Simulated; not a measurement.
# The substitutional impurity Sr_Al in AlN (F-43m) at charge −1, part 2 of 2

One charge state (−1) of a substitutional impurity in AlN (F-43m), run in a cell of 54 host atoms with 1 Al taken out and 1 Sr put in.

Plane-wave PAW DFT, r2SCAN; relaxation and single points of a defect supercell at fixed charge in a uniform background.

So far: Set-up; Relaxing the atoms, r2SCAN.

## 3. Single point

Level of this step: plane-wave PAW DFT, r2SCAN; single point of a charged defect supercell on the structure relaxed with r2SCAN; PAW set soft_1.

The relaxed structure is kept and the sampling changed to a 2×2×2 shifted mesh. This run also reports how far each state near the gap is spread.

The sampling is now a 2×2×2 shifted mesh.

Contents of qm1.point/input.yaml:

```yaml
crystal:
  checkpoint: "../qm1.relax.run"
  host: checkpoint
total_charge: -1
basis:
  ecutwfc: 500
  xc_grid: 2
hamiltonian:
  xc: r2scan
  pseudopotentials: { kind: paw, paw: { folder: soft_1 } }
kpoints:
  mp_grid: { grid: [2, 2, 2], shift: [0.5, 0.5, 0.5] }
scf:
  occupations: { method: fermi_dirac, width: 0.01 }
  max_iter: 80
output:
  forces: true
  eigenvalues: true
  charged_corrections:
    epsilon: 4.64
    static_epsilon: 8.51
    defect_position: [0.333333, 0.666667, 0.666667]
  eigenstates: { localisation: true }
  populations: true
  band_densities: [{ bands: [v1, v1] }, { bands: [c1, c1] }]
  write_density: true
  write_potential: true
  volumetric_format: npy
checkpoint:
  read: "../qm1.relax.run"
  write: "../qm1.point.run"
  compress: false
  write_wavefunctions: false
  write_every: 100000
```

The run is started by

```bash
$ dft run input.yaml --threads 4 --pin off --max-ram 7536MiB --backend cpu --events-out ev --progress --plain --runs-dir out
```

Numbers of over 12 decimals in the logs are rounded to 6 here.

The log of the run:

```text
[...]
crystal.checkpoint: the structure is that of <dir>, a `relax` run, at its step 8: its result, under r2scan at a charge of -1 e; 54 atoms read, 0 with a starting moment; crystal.structure_sha256 for this input is
[...]
Crystal: 54 atoms, lattice volume = 563.102 Å³
Basis set: ecut = 500 eV, 14331 PW (Γ), exchange–correlation on 144×144×144 points (8 copies of the dense FFT grid, shifted against one another)
Bands: 166, of which v1, the nominal top of the filled ones, is band 112 counted from 1 (111 counted from 0)
Symmetry: 1 space group operations
[...]
k-points: 4 of 8 (time reversal used)
[...]
Stability of the state it starts from, as read at its close in the unpolarized treatment: not read negative (Ritz values of 1 − χ₀K, real part plus size of imaginary part, from 1.0 to 1.8, by its mixing steps under no symmetry)
[...]
SCF iter   7: F=-28067.391515 eV  HF=-28067.391515 eV  |F-HF|=7.17e-9  |Δ(HF+E_count)|=   1.15e-8  Δρ=1.69e-6  dr2=1.46e-8  dr2_τ=2.42e-9  ethr=4.46e-11  ⟨swp⟩=15.5  Hψ=4791  notcnv=0
SCF 1 converged in 7 iterations: F = -28067.391515 eV  dr2 = 1.46e-8
[...]
SCF converged after 7 iterations
Free energy (F): -28067.391515 eV
[...]
Internal energy: -28067.391515 eV  (E = F + TS)
E sigma→0 (E₀):  -28067.391515 eV
Fermi energy:    9.829509 eV
[...]
--- Forces (eV/Å), atoms counted from 1 ---
  atom   1  Al     0.03583157     0.05341185     0.04920872
  atom   2  N     -0.04771654    -0.04421930    -0.04224200
  [... 2 atoms left out ...]
  atom   5  Al     0.04564177     0.01963663     0.01015781
  [... 7 atoms left out ...]
  atom  13  Al     0.04172258     0.01525380     0.01644324
  [... 4 atoms left out ...]
  atom  18  N     -0.09204737    -0.05857329    -0.05178725
  [... 4 atoms left out ...]
  atom  23  Al     0.05640842     0.00663030     0.05630565
  [... 6 atoms left out ...]
  atom  30  N     -0.05079645    -0.09766235    -0.04784057
  atom  31  Al     0.05109596     0.05756167     0.00276992
  [... 2 atoms left out ...]
  atom  34  N     -0.05357561    -0.05891873    -0.09036239
  atom  35  Sr     0.17923171     0.18862904     0.18038489
  atom  36  N     -0.15102724    -0.15387737    -0.15076175
  [... 16 atoms left out ...]
  atom  53  Al     0.00324742     0.05925817     0.05238983
  [... 1 atom left out ...]
  max |Σ_I F_I| component: 8.46e-3 eV/Å
--- Charged-cell corrections in eV (Makov–Payne, q = -1.000 e, ε = 4.640 of the electrons, 8.510 with the ions) ---
[...]
E_corr1          = +0.542727  (monopole, q²α_M/2εL)
  F Makov-Payne    = n/a  (the rows are of the electrons' constant alone; dft place-levels tells what screens the charge)
[...]
--- Band table (eV) ---
[...]
[... further k-points left out ...]
--- Löwdin populations: 54 sites ---
  site symbol       q [e]
     0     Al      1.9012
     1      N      6.0503
  [... 2 atoms left out ...]
     4     Al      1.9343
  [... 7 atoms left out ...]
    12     Al      1.9344
  [... 4 atoms left out ...]
    17      N      6.2020
  [... 4 atoms left out ...]
    22     Al      1.9330
  [... 6 atoms left out ...]
    29      N      6.2019
    30     Al      1.9331
  [... 2 atoms left out ...]
    33      N      6.2020
    34     Sr      8.0712
    35      N      6.1974
  [... 16 atoms left out ...]
    52     Al      1.9331
  [... 1 atom left out ...]
  spilling = 0.009158 (of n_electrons = 224.000000)
--- Band densities, each state counted as filled ---
  window                                       electrons  max residual (eV)  cut levels
  bands: [v1, v1]                               2.000000             1.2e-9           0
  bands: [c1, c1]                               2.000000             1.9e-4           0
```

It took 38 s on 4 threads of Arm Neoverse V2, shared host; peak memory 2.5 GiB.

In the SCF lines HF is the Harris–Foulkes energy and dr2 the Hartree energy of the density residual, in eV; the loop may stop once dr2 is under the threshold and the program's other checks hold. Hψ counts applications of the Hamiltonian.

Under r2SCAN at a 2×2×2 shifted mesh the largest force component on this structure is 0.19 eV/Å, so it isn't at rest in these settings.

From eigenstates.tsv, first k-point; energies on the run's zero. The participation number counts the atoms that a state is spread over, of 54; bands count from 0.

```
spin  band  energy (eV)  occupation  participation  largest share on  share
both   106        6.855        2.00            7.8               N34   0.19
both   107        6.878        2.00           30.5               N36   0.08
both   108        6.879        2.00           30.5               N36   0.08
both   109        7.965        2.00            3.7               N36   0.50
both   110        8.150        2.00            4.8               N34   0.34
both   111        8.154        2.00            4.8               N30   0.41
both   112       12.017        0.00           49.5               Al9   0.03
both   113       12.175        0.00           48.6              Al15   0.03
both   114       12.175        0.00           48.6              Al11   0.03
both   115       12.282        0.00           53.0               N14   0.02
both   116       12.833        0.00           44.9              Al17   0.04
```

Under r2SCAN at the first k-point of a 2×2×2 shifted mesh, the highest filled state is spread over 5 of 54 atoms, and the lowest empty one, 3.86 eV above it, is spread over 49 of 54 atoms.

Valence electrons by atom (Löwdin), nearest atoms first, with the excess over far atoms of the same element, which can also hold differences between inequivalent host sites (the log counts sites from 0):

```
atom  distance from the centre (Å)  electrons  excess
Sr35                          0.03      8.071       -
 N36                          2.23      6.197   0.136
 N18                          2.24      6.202   0.140
 N34                          2.25      6.202   0.140
 N30                          2.25      6.202   0.140
Al23                          3.12      1.933   0.037
Al31                          3.12      1.933   0.037
Al53                          3.12      1.933   0.037
```

Smooth density of the highest filled band in the ac plane at fractional y = 0.667, through the centre, with atoms of Al and Sr within 0.45 Å of it.

Ten steps, logarithmic in the rise over the least value, from '0' (0.000 Å⁻³) to '9' (0.064 Å⁻³), each cell a mean:
```
01110000000222100000122222
32332100011111000000101344
53554321112321001101101356
65776444312443112221320356
55898666532344212332342146
44899779862234321343254224
12788769975322210123134311
02567635668642110001102320
01345522479963100000000110
00123211248874210000000000
00000113456764310000000000
00110013578875420000000000
00121013579997531001000000
00011102457997542001100000
00000000123565431000000000
00000000001455531000000000
00000000002466652000000000
00000000121245542233100000
00000000233212322355310000
00000000024431001456410000
00000000002443101355422200
00110000012222111123455420
00111000013331000001466530
00000000002332100001244420
```
Columns run along a (9.3 Å), rows up along c (9.3 Å). Atoms in or near the plane, at fractional coordinates: Al at (0.99, 0.00), Al at (0.00, 0.33), Al at (0.99, 0.67), Al at (0.34, 0.00), Al at (0.34, 0.33), Sr at (0.33, 0.67), Al at (0.67, 0.00), Al at (0.67, 0.33), Al at (0.67, 0.67).

Smooth density of the lowest empty band in the ac plane at fractional y = 0.667, through the centre, with atoms of Al and Sr within 0.45 Å of it.

Ten steps, logarithmic in the rise over the least value, from '0' (0.02 × 1e-2 Å⁻³) to '9' (1.38 × 1e-2 Å⁻³), each cell a mean:
```
15888998623667776325676653
46899999864567787645777765
45788999875467777755677766
44567888776445677665567766
43445666665424566655556666
44543565675444455544444555
35665688898556653235665432
16887689799767874126777752
25898767787667898526888886
55899986798568999746889988
64689998677668999864788888
64468999864457899864578888
65556899875457899865456787
54554678876545788764555666
33455456665434566543555444
02566664223444442125677652
23677887513566654126888876
53678888743666666436899988
75578898864567776545789998
75457888875466777653578998
75555788875456777665457888
64454567765455666656545777
33456544444455543345654444
04777775103566662025665530
```
Columns run along a (9.3 Å), rows up along c (9.3 Å). Atoms in or near the plane, at fractional coordinates: Al at (0.99, 0.00), Al at (0.00, 0.33), Al at (0.99, 0.67), Al at (0.34, 0.00), Al at (0.34, 0.33), Sr at (0.33, 0.67), Al at (0.67, 0.00), Al at (0.67, 0.33), Al at (0.67, 0.67).

Valence density in the ac plane at fractional y = 0.667, through the centre, with atoms of Al and Sr within 0.45 Å of it. It is the smooth field of the valence electrons, not physical close to the nuclei.

Values in e/Å³, 13 rows by 16 columns, each cell a mean:
```
0.1 0.1 0.1 0.1 0.1 0.1 0.2 0.2 0.2 0.1 0.1 0.1 0.2 0.2 0.2 0.2
0.5 0.4 0.2 0.1 0.1 0.2 0.5 0.5 0.2 0.1 0.2 0.5 0.4 0.2 0.1 0.3
0.7 0.8 0.4 0.3 0.6 0.4 0.5 0.9 0.6 0.2 0.2 0.7 1.2 0.7 0.2 0.2
0.3 0.5 0.4 0.7 2.2 2.1 1.0 0.5 0.5 0.3 0.1 0.4 0.8 0.8 0.4 0.1
0.1 0.2 0.2 0.3 1.8 2.2 2.2 0.6 0.2 0.2 0.1 0.1 0.2 0.2 0.2 0.1
0.3 0.3 0.2 0.1 0.3 1.1 1.3 0.5 0.1 0.1 0.2 0.3 0.3 0.1 0.1 0.2
0.5 1.0 0.6 0.2 0.1 0.2 0.4 0.4 0.2 0.1 0.2 0.7 1.0 0.5 0.2 0.2
0.3 0.9 1.0 0.5 0.2 0.2 0.6 0.9 0.6 0.2 0.2 0.5 1.1 0.9 0.4 0.1
0.1 0.3 0.4 0.3 0.1 0.1 0.2 0.5 0.5 0.3 0.1 0.1 0.3 0.4 0.3 0.1
0.2 0.2 0.1 0.1 0.1 0.2 0.2 0.2 0.2 0.2 0.2 0.2 0.2 0.1 0.1 0.1
0.5 0.8 0.4 0.1 0.1 0.4 0.7 0.6 0.2 0.1 0.2 0.6 0.7 0.3 0.1 0.2
0.4 1.1 1.1 0.4 0.2 0.3 0.9 1.2 0.6 0.2 0.2 0.6 1.2 0.8 0.3 0.2
0.1 0.4 0.6 0.4 0.2 0.1 0.3 0.6 0.5 0.2 0.1 0.2 0.5 0.6 0.3 0.1
```
Columns run along a (9.3 Å), rows up along c (9.3 Å). Atoms in or near the plane, at fractional coordinates: Al at (0.99, 0.00), Al at (0.00, 0.33), Al at (0.99, 0.67), Al at (0.34, 0.00), Al at (0.34, 0.33), Sr at (0.33, 0.67), Al at (0.67, 0.00), Al at (0.67, 0.33), Al at (0.67, 0.67).

From the caveats of place-levels on the r2SCAN run of this state at a 2×2×2 shifted mesh, each cut to its opening words:

- charge −1: its alignment with the host at atomic sites is doubtful: the mean over the far sites moves by +0.4173 eV from their farther parts to their nearer, more than [...]

## 4. Summary of results

```
charge                                                                 : −1
total moment                                                           : none, the run has no spin polarisation
energy gained in the first finished relaxation of this state as set up : 8.73 eV, from the randomly displaced start
largest displacement from the ideal sites                              : 0.35 Å
neighbours of Sr35                                                     : N 2.23, N 2.23, N 2.23, N 2.26, Al 3.11, Al 3.11, Al 3.11, Al 3.13, Al 3.13, Al 3.13, Al 3.13, Al 3.13, Al 3.13, Al 3.15 Å
correction by place-levels, image charge and alignment (r2SCAN)        : -0.08 eV
move of Sr35 off its site                                              : 0.03 Å
highest filled state at the first k-point                              : spread over 5 of 54 atoms
lowest empty state at the first k-point                                : 3.86 eV above it, spread over 49 of 54 atoms
```

In words: At charge −1 the cell relaxes by 8.73 eV from its start (a figure that depends in part on that start) in its first finished relaxation; after the last one (r2SCAN) atoms stand up to 0.35 Å from the ideal sites; at the first k-point the highest filled state is spread over 5 of 54 atoms and the lowest empty one lies 3.86 eV above it. place-levels (r2SCAN) holds charge −1 at 0 μB, and puts (0/−1) at 1.54 eV above the valence top, with a gap of 3.92 eV. The energy fell by 8.735 eV from the randomly displaced start; against the sites as typed, N30 ends farthest off, by 0.35 Å, once the mean shift is taken out. Against a neutral run at the same places, place-levels reads the difference in charge as narrow (1.22 Å where it is widest against the cell, wide from 1.31 Å); the carrier so read can be that of either run. Limits: r2SCAN makes the gap too small and tends to spread out bound carriers; force components of up to 0.19 eV/Å remain in a run at the final settings.

[Logs are printed without paths, hosts, clocks, repeated set-up lines and the standing remarks that a program may print on its own settings, such as how far it seeks lower states.]

[Hosts, paths, dates, database ids (printed as entryN), source tags and the programs' standing remarks are cut or masked in the printed files.]

[A defect's name tells the site on which it was built; relaxed atoms can leave that site.]

[For some hosts the program warned that the k-mesh of the response run may be too coarse for force constants and the static dielectric constant; such warnings are not shown here.]
